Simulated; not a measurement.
**hypothetical GdCd2Si2: parallel and opposed starts**

Does hypothetical GdCd2Si2 prefer parallel or opposed moments?

Calculated with an electronic-structure code; PBEsol with U = 7.8 eV on Gd f; plane-wave spin-polarised DFT, collinear, default PAW files, relaxation of atoms and cell.

### Step 1. The starting structure

Symmetry: I4/mmm, No. 139, tetragonal system. The conventional cell has a = 4.389 Å, b = 4.389 Å, c = 10.834 Å, α = 90.00°, β = 90.00°, γ = 90.00°. Gd has 8 Si at 3.36 Å and 8 Cd at 3.49 Å nearest. Nearest to Cd lie 4 Si at 2.62 Å and 4 Cd at 3.10 Å and 4 Gd at 3.49 Å. Nearest to Si lie 1 Si at 2.57 Å and 4 Cd at 2.62 Å and 4 Gd at 3.36 Å. invented: EuZn2Ge2 (I4/mmm) with Si for Ge, Gd for Eu, Cd for Zn. Farther neighbours are not listed.

This is not the lowest state: the start «antiferro q=(0,1/2,0) +−» had converged 0.76 meV an atom lower before its run was cut in a later stage, so the results are those of an excited state.

### Step 2. A first, coarse relaxation

Cell and atoms are relaxed together, until forces and stress fall under their thresholds.

input.yaml

```yaml
crystal:
  lattice:
    - [-2.19447, 2.19447, 5.416848]
    - [2.19447, -2.19447, 5.416848]
    - [2.19447, 2.19447, -5.416848]
  atoms:
    - { symbol: Gd, position: [0.0, 0.0, 0.0], spin: 7.0 }
    - { symbol: Cd, position: [0.25, 0.75, 0.5] }
    - { symbol: Cd, position: [0.75, 0.25, 0.5] }
    - { symbol: Si, position: [0.61866134, 0.61866134, 0.0] }
    - { symbol: Si, position: [0.38133866, 0.38133866, 0.0] }
magnetization:
  spin_polarized: true
kpoints:
  mp_grid: { grid: [8, 8, 8] }
hamiltonian:
  xc: pbesol
  hubbard: { sites: [{ species: Gd, l: f, u_eff: 7.8 }] }
scf:
  occupations: { method: fermi_dirac, width: 0.15 }
  lower_state_search: "off"
relax:
  adjacent_minimum: "off"
  f_tol: 0.05
  max_steps: 40
  cell: { stress_tol: 0.5 }
```

Command:

```sh
dft run input.yaml --threads 2 --pin off --max-ram 5120MiB --backend cpu --events-out ev --progress --plain --runs-dir out
```

Numbers of over 12 decimals in the logs are rounded to 6 here.

The program printed:

```text
basis.fft_grid_basis auto: the FFT boxes are laid along the combinations [[1, 0, 1], [0, 1, 1], [0, 0, 1]] of the cell's own vectors, 4.389, 4.389 and 6.243 Å long. The dense box has 30×30×45 points. Along the cell's own vectors, as sized, it would have 45×45×45, 2.25 times as many. Of the 16 symmetry operations that the crystal satisfies within crystal.symmetry.tolerance (time reversal apart; of a slab, those that k [...]
Gd: projections on atomic orbitals take those of the free atom [Kr 4d10] 4f7 5s2 5p6 5d1 6s2, of charge +0.00 (hamiltonian.pseudopotentials.projection_atoms); the dataset's partial waves leave at most 2.5e-4 of an orbital's norm unspanned inside its sphere
Cd: projections on atomic orbitals take those of the free atom [Ar 3d10] 4s2 4p6 4d10 5s2, of charge +0.00 (hamiltonian.pseudopotentials.projection_atoms); the dataset's partial waves leave at most 1.3e-5 of an orbital's norm unspanned inside its sphere
Si: projections on atomic orbitals take those of the free atom [Ne] 3s2 3p2, of charge +0.00 (hamiltonian.pseudopotentials.projection_atoms); the dataset's partial waves leave at most 6.1e-8 of an orbital's norm unspanned inside its sphere
band count auto-derived: 45, from the close of a first SCF at 44 (N_el = 66.0; filled up to band 33; 44 by the electrons, moments and atoms)
Engine: dft, aarch64-unknown-linux-gnu
Pseudopotentials: kind: paw
Pseudopotential: Gd, paw, valence charge 18, recommended cutoff 420 eV (normal), Gd.paw
Pseudopotential: Cd, paw, valence charge 20, recommended cutoff 420 eV (normal), Cd.paw
Pseudopotential: Si, paw, valence charge 4, recommended cutoff 420 eV (normal), Si.paw
Functional definition: PBEsol
  exchange = pbesol_x
  correlation = pbesol_c
Crystal: 5 atoms, lattice volume = 104.344 Å³
Basis set: ecut = 420 eV, 2067 PW (Γ), FFT grids on a1+a3, a2+a3, a3, exchange–correlation on 60×60×90 points (8 copies of the dense FFT grid, shifted against one another)
Bands: 44, of which v1, the nominal top of the filled ones, is band 33 counted from 1 (32 counted from 0)
Symmetry: 16 space group operations
Space group: I4/mmm (ITA 139), of the structure as read, at distance tolerance 4.7e-5 Å
Magnetic group: BNS 139.531 (UNI 1191), of the structure as read, at distance tolerance 4.7e-5 Å
k-points: 59 of 512
Non-local potential: Gd, projectors of the file, l = 0: 3, l = 1: 2, l = 2: 2, l = 3: 3
Non-local potential: Cd, projectors of the file, l = 0: 3, l = 1: 2, l = 2: 2, l = 3: 1
Non-local potential: Si, projectors of the file, l = 0: 2, l = 1: 2, l = 2: 2
PAW form: soft (Blöchl's): semilocal exchange-correlation on the pseudo side does not see the compensation charge
PAW frozen core: Gd, regenerated for the run's functional, and the local potential with it (the file was generated under x = pbe(κ = 0.804, μ = 0.219515), c = pbe(β = 0.066725))
PAW frozen core: Cd, regenerated for the run's functional, and the local potential with it (the file was generated under x = pbe(κ = 0.804, μ = 0.219515), c = pbe(β = 0.066725))
PAW frozen core: Si, regenerated for the run's functional, and the local potential with it (the file was generated under x = pbe(κ = 0.804, μ = 0.219515), c = pbe(β = 0.066725))
PAW one-centre angular grid: Gd, 590 points (default); XC on 64 Gauss nodes
PAW one-centre angular grid: Cd, 590 points (default); XC on 64 Gauss nodes
PAW one-centre angular grid: Si, 110 points (default); XC on 64 Gauss nodes
Initial density: superposition of atomic densities (chi_scale 0.1, normalization cell, long waves kept (reshape's long-wave potential 0.00 eV rms))
Starting moments: Σ|m| = 7 μB on 1 of 5 sites
Initial wavefunctions: pseudopotential atomic-orbital guess
Functional: x = pbesol(κ = 0.804, μ = 0.123457), c = pbesol(β = 0.046)
[...]
relax step   4: F+E_penalty+E_count = -26840.23197166 eV  Δ(F+E_penalty+E_count) = +1.937e-3 eV  max|allowed force component| = 6.785e-2 eV/Å  Δτ_max = 0.0121 Å  P = -1.277 GPa  Ω = 102.589 Å³  energy of the carried Pulay correction = +4.202e-4 eV  (8 SCF iters, dr2 threshold 5.00e-7 eV, rejected (line search))
[...]
relax step   6: F+E_penalty+E_count = -26840.24041513 eV  Δ(F+E_penalty+E_count) = -1.241e-3 eV  max|allowed force component| = 1.597e-2 eV/Å  Δτ_max = 0.0000 Å  P = +0.072 GPa  Ω = 100.905 Å³  stress off target by 1.10e-1 GPa  SCF on the basis re-selected at this cell (its energy is not comparable with the rows above)  (5 SCF iters)
basis re-selected at this cell: Δ(F+E_penalty+E_count) = -1.241e-3 eV, ΔP = +0.031 GPa vs the last step (what re-selecting the basis moved, of the pressure what is left beyond the Pulay correction that the steps carried, after the strain that the cell walked since its last selection, with what the two solves' SCF thresholds leave and, on support functions, any second-order correction that the steps lacked; it is no m [...]
SCF converged after 5 iterations
Magnetization: 7.1184 μB (36.5592 up, 29.4408 down)
Absolute magnetization: 7.3059 μB (∫|ρ↑−ρ↓|, with the PAW one-centre terms)
Spin contamination: 0.0874 ħ² per cell (⟨S²⟩ above its minimum at these occupations)
Per-site moments (μB) at R_I (Å): [(7.101591, 1.298177), (-0.0085527, 1.127756), (-0.0085527, 1.127756), (-0.017061, 0.956919), (-0.017061, 0.956919)]
Free energy (F): -26840.240415 eV
Harris-Foulkes:  -26840.240415 eV  (|F-HF|=3.93e-10)
Internal energy: -26840.120333 eV  (E = F + TS)
E sigma→0 (E₀):  -26840.180374 eV
Entropy (-TS):   -0.120083 eV (-24.017 meV/atom)
Fermi energy:    13.504572 eV
--- Per-component energies (eV) ---
  E_band       = -834.145460
  E_kinetic    = 1495.952192
  E_local      = -9371.466584  (includes V_loc(G=0)·N_el)
  E_nonlocal   = 409.796513
  E_hartree    = 4316.107191
  E_xc         = -696.151049
  E_vxc        = -793.716542  (∫ρ·V_xc dr)
  E_hubbard    = 0.074411  (on-site DFT+U / exact-exchange correction)
  E_vhub       = -27.203348  (the Hubbard potential's part of the band-sum identity)
  E_paw        = -15365.855181  (= ΣΔE_a)
  E_vpaw       = -1179.724761  (= ΣTr[D̂ρ^β])
  E_aug_tail   = 0.000038  (compensation charges beyond the density's cutoff)
  E_ewald      = -7629.986077
  E_core_change = 1.408212  (= ΣΔE_core)
  E_smearing   = -0.120083  (= −TS)
  E_closure    = -0.000000  (closes the sum)
  Σ components = -26840.240415   (vs F -26840.240415, Δ=0.00e0)
--- Forces (eV/Å), atoms counted from 1 ---
  atom   1  Gd    -0.00000000     0.00000000    -0.00000000
  atom   2  Cd     0.00000000    -0.00000000     0.00000000
  atom   3  Cd     0.00000000     0.00000000     0.00000000
  atom   4  Si     0.00000000     0.00000000    -0.01596526
  atom   5  Si     0.00000000     0.00000000     0.01596526
  max |Σ_I F_I| component: 1.99e-17 eV/Å
--- Stress (GPa, compression-positive) ---
        0.052999      -0.000000       0.000000
       -0.000000       0.052999      -0.000000
        0.000000       0.000000       0.110112
  P = ⅓ Tr σ = 0.0720 GPa (0.720 kbar)
--- Band table (eV; the first three rows and the last of 118) ---
  k-point 0 ↑: bands = [... 29 lower, 5.2592, 6.8567, 7.0332, 11.6325, 11.6325, 12.1891, 12.9544, 12.9544, ... 8 higher]
  k-point 1 ↑: bands = [... 29 lower, 5.0508, 7.0296, 7.1783, 10.8814, 11.4159, 11.4875, 11.6290, 14.0944, ... 8 higher]
  k-point 2 ↑: bands = [... 29 lower, 4.7001, 7.3340, 7.4064, 9.9095, 10.6648, 10.6939, 10.9908, 14.6514, ... 8 higher]
  k-point 58 ↓: bands = [... 29 lower, 14.0718, 14.0718, 14.7371, 15.8300, 15.9479, 15.9479, 16.4011, 16.9199, ... 8 higher]
Occupation matrices written to <dir>
--- Relaxed structure (5 steps of the walk, 4 accepted, 1 SCFs on fresh bases) ---
  F+E_penalty+E_count = -26840.24041513 eV   max|allowed force component| = 1.597e-2 eV/Å   (the final SCF, on the basis selected at the relaxed cell)
  cell:  # Å, volume = 100.9047 Å³
    - [-2.068676, 2.068676, 5.894763]
    - [2.068676, -2.068676, 5.894763]
    - [2.068676, 2.068676, -5.894763]
  atoms:
    - { symbol: Gd, position: [-1.7933771568761245e-18, -1.7933771568761245e-18, 0] }
    - { symbol: Cd, position: [0.25, 0.75, 0.5] }
    - { symbol: Cd, position: [0.75, 0.25, 0.5] }
    - { symbol: Si, position: [0.598384, 0.598384, 0] }
    - { symbol: Si, position: [0.401616, 0.401616, 0] }
```

It took 96 s on 2 threads of Arm Neoverse V2, shared host; peak memory 0.87 GiB; 3.1 min of CPU time.

The steps of the relaxation:

```tsv
step	energy less that of the first step (eV)	largest force component (eV/Å)	pressure (GPa)	volume (Å³)
1	0.0000	2.0519	-0.73	104.34
2	-0.5556	0.0341	0.73	100.20
3	-0.6281	0.2178	0.97	99.84
4	-0.6262	0.0678	-1.28	102.59
5	-0.6334	0.0156	0.04	100.90
6*	-0.6347	0.0160	0.07	100.90
```

Relaxation steps marked * repeat the geometry before them on a plane-wave basis chosen anew for their cell, so energy and pressure can jump there. Relaxation step 4 was tried and not accepted.

Forces are held to the 16 operations that the run works with; a distortion that breaks them can't arise in this run.

```tsv
conventional cell, symmetrised	before	after	change
a (Å)	4.389	4.137	-5.7 %
b (Å)	4.389	4.137	-5.7 %
c (Å)	10.834	11.790	+8.8 %
volume (Å³/atom)	20.87	20.18	-3.3 %
```

The atoms that moved most (Å, as changes of fractional coordinates times the final cell):

```tsv
atom	dx	dy	dz	length
Si4	0.000	0.000	-0.239	0.239
Si5	0.000	0.000	0.239	0.239
```

The relaxed structure:

```cif
data_structure
_symmetry_space_group_name_H-M 'P 1'
_symmetry_Int_Tables_number 1
_cell_length_a 6.5808
_cell_length_b 6.5808
_cell_length_c 6.5808
_cell_angle_alpha 143.357
_cell_angle_beta 143.357
_cell_angle_gamma 52.790
_cell_volume 100.90
loop_
_atom_site_label
_atom_site_type_symbol
_atom_site_fract_x
_atom_site_fract_y
_atom_site_fract_z
_atom_site_occupancy
Gd1 Gd 0.00000 0.00000 0.00000 1
Cd2 Cd 0.25000 0.75000 0.50000 1
Cd3 Cd 0.75000 0.25000 0.50000 1
Si4 Si 0.59838 0.59838 0.00000 1
Si5 Si 0.40162 0.40162 0.00000 1
```

The relaxation ends with a largest force component of 0.016 eV/Å and a pressure of 0.07 GPa.

### Step 3. Relaxation

This relaxation starts from the cell in which the run before ended, with a plane-wave basis chosen for that cell.

input.yaml, the sections that differ from step 2:

```yaml
crystal:
  lattice:
    - [-2.06867575, 2.06867575, 5.89476327]
    - [2.06867575, -2.06867575, 5.89476327]
    - [2.06867575, 2.06867575, -5.89476327]
  atoms:
    - { symbol: Gd, position: [0.0, 0.0, 0.0], spin: 7.0 }
    - { symbol: Cd, position: [0.25, 0.75, 0.5] }
    - { symbol: Cd, position: [0.75, 0.25, 0.5] }
    - { symbol: Si, position: [0.59838406, 0.59838406, 0.0] }
    - { symbol: Si, position: [0.40161594, 0.40161594, 0.0] }
kpoints:
  mp_grid: { grid: [12, 12, 12] }
relax:
  adjacent_minimum: "off"
  f_tol: 0.01
  max_steps: 60
  cell: {}
# magnetization, hamiltonian, scf: as in step 2
```

The program printed:

```text
[...]
Crystal: 5 atoms, lattice volume = 100.905 Å³
Basis set: ecut = 420 eV, 1943 PW (Γ), FFT grids on a1+a3, a2+a3, a3, exchange–correlation on 60×60×90 points (8 copies of the dense FFT grid, shifted against one another)
Bands: 44, of which v1, the nominal top of the filled ones, is band 33 counted from 1 (32 counted from 0)
Symmetry: 16 space group operations
[...]
k-points: 163 of 1728
[...]
Starting moments: Σ|m| = 7 μB on 1 of 5 sites
[...]
SCF iter   1: F=—  HF=-26841.743978 eV  |F-HF|=—  |Δ(HF+E_count)|=         —  Δρ=1.73e-1 (↑1.47e-1 ↓1.73e-1)  dr2=2.01e1  dr2_m=2.21e1  M=7.631 μB ∫|m|=7.864 μB  β_m=1.00  ethr=3.10e-3  ⟨swp⟩=5.9  Hψ=52475  notcnv=0
[...]
SCF iter  14: F=-26840.234572 eV  HF=-26840.234572 eV  |F-HF|=2.09e-8  |Δ(HF+E_count)|=   3.81e-8  Δρ=2.41e-6 (↑2.41e-6 ↓2.41e-6)  dr2=2.54e-8  dr2_m=6.57e-11  M=7.129 μB ∫|m|=7.307 μB  ethr=1.52e-10  ⟨swp⟩=4.0  Hψ=45518  notcnv=0
SCF 1, on 44 bands, converged in 14 iterations: F = -26840.234572 eV; the run's SCF on all bands comes behind
[...]
Bands: 45, of which v1, the nominal top of the filled ones, is band 33 counted from 1 (32 counted from 0)
[...]
SCF iter   1: F=—  HF=-26840.234572 eV  |F-HF|=—  |Δ(HF+E_count)|=         —  Δρ=2.45e-6 (↑2.42e-6 ↓2.45e-6)  dr2=2.36e-8  dr2_m=7.31e-11  M=7.129 μB ∫|m|=7.307 μB  β_m=0.30  ethr=1.08e-7  ⟨swp⟩=3.3  Hψ=97534  notcnv=0
eigensolver tolerance schedule: the retry pair's looser diagonalisation over-reported the residual by 3030.04 of it (diagonalisation noise at 0.12 of the residual, at the tolerance the schedule requests for it); recorded, not acted on — ethr = c·dr2/N_el stays at c = 1.0e-1
[...]
SCF iter   2: F=-26840.234572 eV  HF=-26840.234572 eV  |F-HF|=8.81e-9  |Δ(HF+E_count)|=   3.77e-8  Δρ=1.43e-6 (↑1.40e-6 ↓1.43e-6)  dr2=1.34e-8  dr2_m=6.83e-11  M=7.129 μB ∫|m|=7.307 μB  ethr=3.57e-11  ⟨swp⟩=4.3  Hψ=48419  notcnv=0
SCF 2 converged in 2 iterations: F = -26840.234572 eV  dr2 = 1.34e-8
relax step   1: F+E_penalty+E_count = -26840.23457167 eV  Δ(F+E_penalty+E_count) = +0.000e0 eV  max|allowed force component| = 3.319e-2 eV/Å  Δτ_max = 0.0000 Å  P = +0.045 GPa  Ω = 100.905 Å³  (16 SCF iters, dr2 threshold 1.00e-7 eV, accepted)
[...]
relax step   2: F+E_penalty+E_count = -26840.23507528 eV  Δ(F+E_penalty+E_count) = -5.036e-4 eV  max|allowed force component| = 7.127e-3 eV/Å  Δτ_max = 0.0038 Å  P = +0.048 GPa  Ω = 100.918 Å³  energy of the carried Pulay correction = -3.570e-6 eV  (5 SCF iters, dr2 threshold 1.57e-7 eV, accepted)
[...]
relax step   4: F+E_penalty+E_count = -26840.23509141 eV  Δ(F+E_penalty+E_count) = -3.013e-5 eV  max|allowed force component| = 9.119e-4 eV/Å  Δτ_max = 0.0002 Å  P = +0.005 GPa  Ω = 100.978 Å³  energy of the carried Pulay correction = -1.908e-5 eV  (6 SCF iters, dr2 threshold 8.76e-9 eV, accepted)
[...]
relax step   5: F+E_penalty+E_count = -26840.23511328 eV  Δ(F+E_penalty+E_count) = -2.188e-5 eV  max|allowed force component| = 8.814e-4 eV/Å  Δτ_max = 0.0000 Å  P = +0.005 GPa  Ω = 100.978 Å³  stress off target by 5.46e-3 GPa  SCF on the basis re-selected at this cell (its energy is not comparable with the rows above)  (5 SCF iters)
[...]
SCF converged after 5 iterations
Magnetization: 7.1271 μB (36.5635 up, 29.4365 down)
Absolute magnetization: 7.3078 μB (∫|ρ↑−ρ↓|, with the PAW one-centre terms)
[...]
Per-site moments (μB) at R_I (Å): [(7.103244, 1.296272), (-0.00833464, 1.129987), (-0.00833464, 1.129987), (-0.016455, 0.956753), (-0.016455, 0.956753)]
Free energy (F): -26840.235113 eV
[...]
Internal energy: -26840.109280 eV  (E = F + TS)
E sigma→0 (E₀):  -26840.172197 eV
Entropy (-TS):   -0.125833 eV (-25.167 meV/atom)
Fermi energy:    13.507697 eV
[...]
--- Forces (eV/Å), atoms counted from 1 ---
  atom   1  Gd    -0.00000000    -0.00000000     0.00000000
  atom   2  Cd    -0.00000000     0.00000000     0.00000000
  atom   3  Cd    -0.00000000     0.00000000     0.00000000
  atom   4  Si     0.00000000    -0.00000000     0.00088137
  atom   5  Si     0.00000000    -0.00000000    -0.00088137
  max |Σ_I F_I| component: 3.90e-17 eV/Å
--- Stress (GPa, compression-positive) ---
        0.005460      -0.000000      -0.000000
       -0.000000       0.005460      -0.000000
        0.000000       0.000000       0.003267
  P = ⅓ Tr σ = 0.0047 GPa (0.047 kbar)
--- Band table (eV; the first three rows and the last of 326) ---
  k-point 0 ↑: bands = [... 29 lower, 5.2526, 6.8190, 6.9931, 11.6468, 11.6468, 12.1795, 12.9465, 12.9465, ... 8 higher]
  k-point 1 ↑: bands = [... 29 lower, 5.1542, 6.9043, 7.0637, 11.2495, 11.5851, 11.7043, 12.1635, 13.5901, ... 8 higher]
  k-point 2 ↑: bands = [... 29 lower, 4.9100, 7.1020, 7.2300, 10.5352, 11.1335, 11.1486, 11.3620, 14.6203, ... 8 higher]
  k-point 162 ↓: bands = [... 29 lower, 14.0512, 14.0512, 14.7572, 15.8337, 15.9322, 15.9322, 16.3987, 16.9393, ... 8 higher]
Occupation matrices written to <dir>
--- Relaxed structure (4 steps of the walk, 4 accepted, 1 SCFs on fresh bases) ---
[...]
cell:  # Å, volume = 100.9784 Å³
    - [-2.065220, 2.065220, 5.918833]
    - [2.065220, -2.065220, 5.918833]
    - [2.065220, 2.065220, -5.918833]
  atoms:
    - { symbol: Gd, position: [0, 0, 0] }
    - { symbol: Cd, position: [0.25, 0.750000, 0.500000] }
    - { symbol: Cd, position: [0.750000, 0.25, 0.500000] }
    - { symbol: Si, position: [0.597967, 0.597967, 0] }
    - { symbol: Si, position: [0.402033, 0.402033, 0] }
```

It took 3.3 min on 2 threads; peak memory 1.6 GiB.

Relaxation path:

```tsv
step	energy less that of the first step (eV)	largest force component (eV/Å)	pressure (GPa)	volume (Å³)
1	0.0000	0.0332	0.05	100.90
2	-0.0005	0.0071	0.05	100.92
3	-0.0005	0.0055	-0.05	101.05
4	-0.0005	0.0009	0.00	100.98
5*	-0.0005	0.0009	0.00	100.98
```

Relaxation steps marked * repeat the geometry before them on a plane-wave basis chosen anew for their cell, so energy and pressure can jump there.

The run keeps the 16 symmetry operations that it works with, so distortions that break them were not tested.

```tsv
conventional cell, symmetrised	before	after	change
a (Å)	4.137	4.130	-0.2 %
b (Å)	4.137	4.130	-0.2 %
c (Å)	11.790	11.838	+0.4 %
volume (Å³/atom)	20.18	20.20	+0.1 %
```

The cell grew by 0.1 % in volume.

(Continued in part 2 of 2.)

[Logs and program files are shortened in this print: banners, set-up blocks, solver, clock and traceback lines can be left out without a mark of their own.]

[Logs are printed without paths, hosts, clocks, repeated set-up lines and the standing remarks that a program may print on its own settings, such as how far it seeks lower states.]

[Hosts, paths, dates, database ids (printed as entryN), source tags and the programs' standing remarks are cut or masked in the printed files.]

[Where a cell is said to come from a database of computed structures, the database is the Materials Project.]
